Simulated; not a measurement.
# SiO2 (P3_121): V_Si-H, q = −3, part 2 of 2

Aim: the structure, spin and electronic states of V_Si-H in SiO2 (P3_121) with charge −3. The model is a cell of 72 host atoms with 1 Si taken out and 1 H put in.

Plane-wave PAW DFT, r2SCAN and PBEsol; relaxation and single points of a defect supercell at fixed charge in a uniform background.

So far. Step 2 (Relaxing the atoms, r2SCAN): Neighbours of the added atoms: H72: O9 1.00, O13 1.73, Si37 2.40 Å.

### Step 3. Single point on the relaxed structure

Level of this step: plane-wave PAW DFT, r2SCAN; single point of a charged defect supercell on the structure relaxed with r2SCAN; PAW set soft_1.

The relaxed structure is kept and the sampling changed to a 2×2×2 shifted mesh. This run also reports how far each state near the gap is spread.

The sampling is now a 2×2×2 shifted mesh.

Input file qm3.point/input.yaml:

```yaml
crystal:
  checkpoint: "../qm3.relax.run"
  host: checkpoint
total_charge: -3
basis:
  ecutwfc: 500
  xc_grid: 2
hamiltonian:
  xc: r2scan
  pseudopotentials: { kind: paw, paw: { folder: soft_1 } }
kpoints:
  mp_grid: { grid: [2, 2, 2], shift: [0.5, 0.5, 0.5] }
scf:
  occupations: { method: fermi_dirac, width: 0.01 }
  max_iter: 100
output:
  forces: true
  eigenvalues: true
  charged_corrections:
    epsilon: [2.49, 2.49, 2.52]
    static_epsilon: [4.64, 4.64, 4.86]
    defect_position: [0.265514, 0.265514, 0.5]
  eigenstates: { localisation: true }
  populations: true
checkpoint:
  read: "../qm3.relax.run"
  write: "../qm3.point.run"
  compress: false
  write_wavefunctions: false
  write_every: 100000
```

On the command line:

```bash
dft run input.yaml --threads 4 --pin off --max-ram 15073MiB --backend cpu --events-out ev --progress --plain --runs-dir out
```

Numbers of over 12 decimals in the logs are rounded to 6 here.

Output:

```text
[...]
crystal.checkpoint: the structure is that of <dir>, a `relax` run, at its step 17: its result, under r2scan at a charge of -3 e; 72 atoms read, 0 with a starting moment; crystal.structure_sha256 for this input is
[...]
Crystal: 72 atoms, lattice volume = 908.797 Å³
Basis set: ecut = 500 eV, 23025 PW (Γ), exchange–correlation on 144×144×160 points (8 copies of the dense FFT grid, shifted against one another)
Bands: 264, of which v1, the nominal top of the filled ones, is band 192 counted from 1 (191 counted from 0)
Symmetry: 1 space group operations
[...]
k-points: 4 of 8 (time reversal used)
[...]
SCF iter   4: F=-42074.592100 eV  HF=-42074.592100 eV  |F-HF|=3.34e-9  |Δ(HF+E_count)|=   3.06e-8  Δρ=3.11e-6  dr2=8.14e-8  dr2_τ=6.34e-9  ethr=2.60e-11  ⟨swp⟩=8.0  Hψ=5761  notcnv=0
SCF 1 converged in 4 iterations: F = -42074.592100 eV  dr2 = 8.14e-8
[...]
SCF converged after 4 iterations
Free energy (F): -42074.592100 eV
[...]
Internal energy: -42074.592100 eV  (E = F + TS)
E sigma→0 (E₀):  -42074.592100 eV
Fermi energy:    6.495396 eV
[...]
--- Forces (eV/Å), atoms counted from 1 ---
  atom   1  Si     0.00440624    -0.01000546     0.00256921
  atom   2  Si     0.00721679    -0.00832669     0.00277647
  [... 1 atom left out ...]
  atom   4  O      0.00431093    -0.00502652     0.00329106
  [... 4 atoms left out ...]
  atom   9  O     -0.01154638     0.00150819     0.00788980
  [... 1 atom left out ...]
  atom  11  Si    -0.00624868     0.00552877    -0.01506608
  [... 1 atom left out ...]
  atom  13  O     -0.00475967    -0.00026892     0.00259140
  [... 1 atom left out ...]
  atom  15  O     -0.00420083     0.00102624    -0.00074198
  [... 13 atoms left out ...]
  atom  29  Si     0.01253740    -0.01873251     0.00055562
  [... 1 atom left out ...]
  atom  31  O     -0.00067103     0.00515147     0.00814048
  [... 5 atoms left out ...]
  atom  37  Si    -0.01699008    -0.00864686    -0.00875466
  [... 34 atoms left out ...]
  atom  72  H      0.01551501     0.00269909    -0.00587481
  max |Σ_I F_I| component: 1.31e-3 eV/Å
[...]
F Makov-Payne    = n/a  (the rows are of the electrons' constant alone; dft place-levels tells what screens the charge)
[...]
--- Band table (eV) ---
[...]
[... further k-points left out ...]
--- Löwdin populations: 72 sites ---
  site symbol       q [e]
     0     Si      2.2142
     1     Si      2.3243
  [... 1 atom left out ...]
     3      O      6.8960
  [... 4 atoms left out ...]
     8      O      6.7493
  [... 1 atom left out ...]
    10     Si      2.3353
  [... 1 atom left out ...]
    12      O      6.8766
  [... 1 atom left out ...]
    14      O      6.8893
  [... 13 atoms left out ...]
    28     Si      2.3117
  [... 1 atom left out ...]
    30      O      6.8079
  [... 5 atoms left out ...]
    36     Si      2.2306
  [... 34 atoms left out ...]
    71      H      0.5695
  spilling = 0.013723 (of n_electrons = 384.000000)
```

The job ended after 78 s (4 threads of Arm Neoverse V2, shared host; peak memory 5.4 GiB; 5.2 min of CPU time).

Reading the cycles: dr2 is the Hartree energy of the density residual (eV), the measure of convergence; HF is the Harris–Foulkes estimate of the energy, which meets the free energy F at convergence.

Under r2SCAN at a 2×2×2 shifted mesh the largest force component on this structure is 0.02 eV/Å.

From eigenstates.tsv, first k-point; energies on the run's zero. The participation number counts the atoms that a state is spread over, of 72; bands count from 0.

```csv
spin,band,energy (eV),occupation,participation,largest share on,share
both,186,3.581,2.00,2.9,O13,0.56
both,187,3.726,2.00,2.3,O13,0.65
both,188,3.926,2.00,2.6,O4,0.57
both,189,4.129,2.00,2.5,O4,0.59
both,190,4.232,2.00,2.1,O15,0.67
both,191,4.320,2.00,2.6,O15,0.55
both,192,9.083,0.00,59.7,O60,0.03
both,193,9.781,0.00,50.6,O22,0.04
both,194,9.873,0.00,48.4,O5,0.05
both,195,10.034,0.00,53.9,O66,0.04
both,196,10.539,0.00,54.3,O26,0.03
```

Under r2SCAN at the first k-point of a 2×2×2 shifted mesh, the highest filled state is spread over 3 of 72 atoms, and the lowest empty one, 4.76 eV above it, is spread over 60 of 72 atoms.

Valence electrons by atom (Löwdin), nearest atoms first, with the excess over far atoms of the same element, which can also hold differences between inequivalent host sites (the log counts sites from 0):

```csv
atom,distance from the centre (Å),electrons,excess
H72,1.08,0.569,-
O9,1.83,6.749,-0.056
O13,1.89,6.877,0.071
O15,1.91,6.889,0.084
O4,1.91,6.896,0.091
Si2,2.94,2.324,0.104
Si29,2.94,2.312,0.092
Si11,2.95,2.335,0.116
```

### Step 4. Single point, PBEsol

PBEsol on the same structure is run to see how far the result rests on the functional, though not on the errors that semilocal functionals share; the sampling changes too, to one point at (¼, ¼, ¼), so differences hold both changes.

The sampling is now one point at (¼, ¼, ¼).

Input file qm3.pbesol/input.yaml:

```yaml
crystal:
  checkpoint: "../qm3.relax.run"
  host: checkpoint
total_charge: -3
basis:
  ecutwfc: 420
  xc_grid: 2
hamiltonian:
  xc: pbesol
  pseudopotentials: { kind: paw, paw: { folder: soft_1 }, xc_functional: pbe }
kpoints:
  mp_grid: { grid: [1, 1, 1], shift: [0.25, 0.25, 0.25] }
scf:
  occupations: { method: fermi_dirac, width: 0.01 }
  max_iter: 100
output:
  forces: true
  eigenvalues: true
  charged_corrections:
    epsilon: [2.49, 2.49, 2.52]
    static_epsilon: [4.64, 4.64, 4.86]
    defect_position: [0.265514, 0.265514, 0.5]
checkpoint:
  write: "../qm3.pbesol.run"
  compress: false
  write_wavefunctions: false
  write_every: 100000
```

Output:

```text
[...]
Crystal: 72 atoms, lattice volume = 908.797 Å³
Basis set: ecut = 420 eV, 17845 PW (Γ), exchange–correlation on 144×144×150 points (8 copies of the dense FFT grid, shifted against one another)
Bands: 264, of which v1, the nominal top of the filled ones, is band 192 counted from 1 (191 counted from 0)
Symmetry: 1 space group operations
[...]
k-points: 1
[...]
SCF iter   1: F=—  HF=-41315.843525 eV  |F-HF|=—  |Δ(HF+E_count)|=         —  Δρ=1.09e-1  dr2=1.01e2  ethr=3.10e-3  ⟨swp⟩=6.0  Hψ=1176  notcnv=0  defer=23
[...]
SCF iter   5: F=—  HF=-41288.946234 eV  |F-HF|=—  |Δ(HF+E_count)|=   2.19e-2  Δρ=7.95e-4  dr2=7.09e-3  ethr=1.19e-5  ⟨swp⟩=3.0  Hψ=411  notcnv=0  defer=26
[...]
Internal energy: -41288.951693 eV  (E = F + TS)
E sigma→0 (E₀):  -41288.951693 eV
Fermi energy:    6.608904 eV
[...]
--- Forces (eV/Å), atoms counted from 1 ---
  atom   1  Si     0.02075651     0.00959878     0.00431706
  atom   2  Si    -0.09209203     0.05504422    -0.03322248
  [... 1 atom left out ...]
  atom   4  O      0.44590051    -0.08244642     0.07658643
  [... 4 atoms left out ...]
  atom   9  O      0.33624267    -0.02936751     0.12628934
  [... 1 atom left out ...]
  atom  11  Si     0.10821446    -0.05840667     0.02643307
  [... 1 atom left out ...]
  atom  13  O      0.32178960    -0.15214809    -0.38182210
  [... 1 atom left out ...]
  atom  15  O     -0.30554767     0.34722126    -0.07465790
  [... 13 atoms left out ...]
  atom  29  Si    -0.02341726     0.01775799     0.05562666
  [... 1 atom left out ...]
  atom  31  O      0.04374028     0.15384833    -0.06862110
  [... 5 atoms left out ...]
  atom  37  Si    -0.03099889     0.03483003     0.01635211
  [... 34 atoms left out ...]
  atom  72  H     -0.56041956     0.19881262     0.15078761
  max |Σ_I F_I| component: 2.78e-5 eV/Å
[...]
--- Band table (eV) ---
[...]
[key lines of the parts left out:]
SCF converged after 10 iterations
Free energy (F): -41288.951693 eV
```

Elapsed: 15 s, on 4 threads; peak memory 1.5 GiB; 56 s of CPU time.

Under PBEsol at one point at (¼, ¼, ¼) the largest force component on this structure is 0.56 eV/Å, so it isn't at rest in these settings. Filled and empty levels lie 4.14 eV apart, against 4.77 eV under r2SCAN at the same k-points.

### Step 5. Summary of results

```json
{
  "charge": "−3",
  "total moment": "none, the run has no spin polarisation",
  "energy gained in the first finished relaxation of this state as set up": "5.73 eV, from the start as set up",
  "largest displacement from the places given at the start (r2SCAN)": "0.66 Å",
  "atoms nearest to the centre (r2SCAN)": "H 1.08, O 1.83, O 1.89, O 1.91, O 1.91, Si 2.94, Si 2.94, Si 2.95, Si 2.98 Å",
  "highest filled state at the first k-point": "spread over 3 of 72 atoms",
  "lowest empty state at the first k-point": "4.76 eV above it, spread over 60 of 72 atoms"
}
```

What this shows: At charge −3 the cell relaxes by 5.73 eV from its start (a figure that depends in part on that start) in its first finished relaxation; after the last one (r2SCAN) atoms stand up to 0.66 Å from the places given at the start; at the first k-point the highest filled state is spread over 3 of 72 atoms and the lowest empty one lies 4.76 eV above it. The energy fell by 5.731 eV from the randomly displaced start; against the sites as typed, H72 ends farthest off, by 0.66 Å, once the mean shift is taken out. Keep in mind: r2SCAN makes the gap too small and tends to spread out bound carriers.

[Logs are printed without paths, hosts, clocks, repeated set-up lines and the standing remarks that a program may print on its own settings, such as how far it seeks lower states.]

[Hosts, paths, dates, database ids (printed as entryN), source tags and the programs' standing remarks are cut or masked in the printed files.]

[A defect's name tells the site on which it was built; relaxed atoms can leave that site.]

[For some hosts the program warned that the k-mesh of the response run may be too coarse for force constants and the static dielectric constant; such warnings are not shown here.]
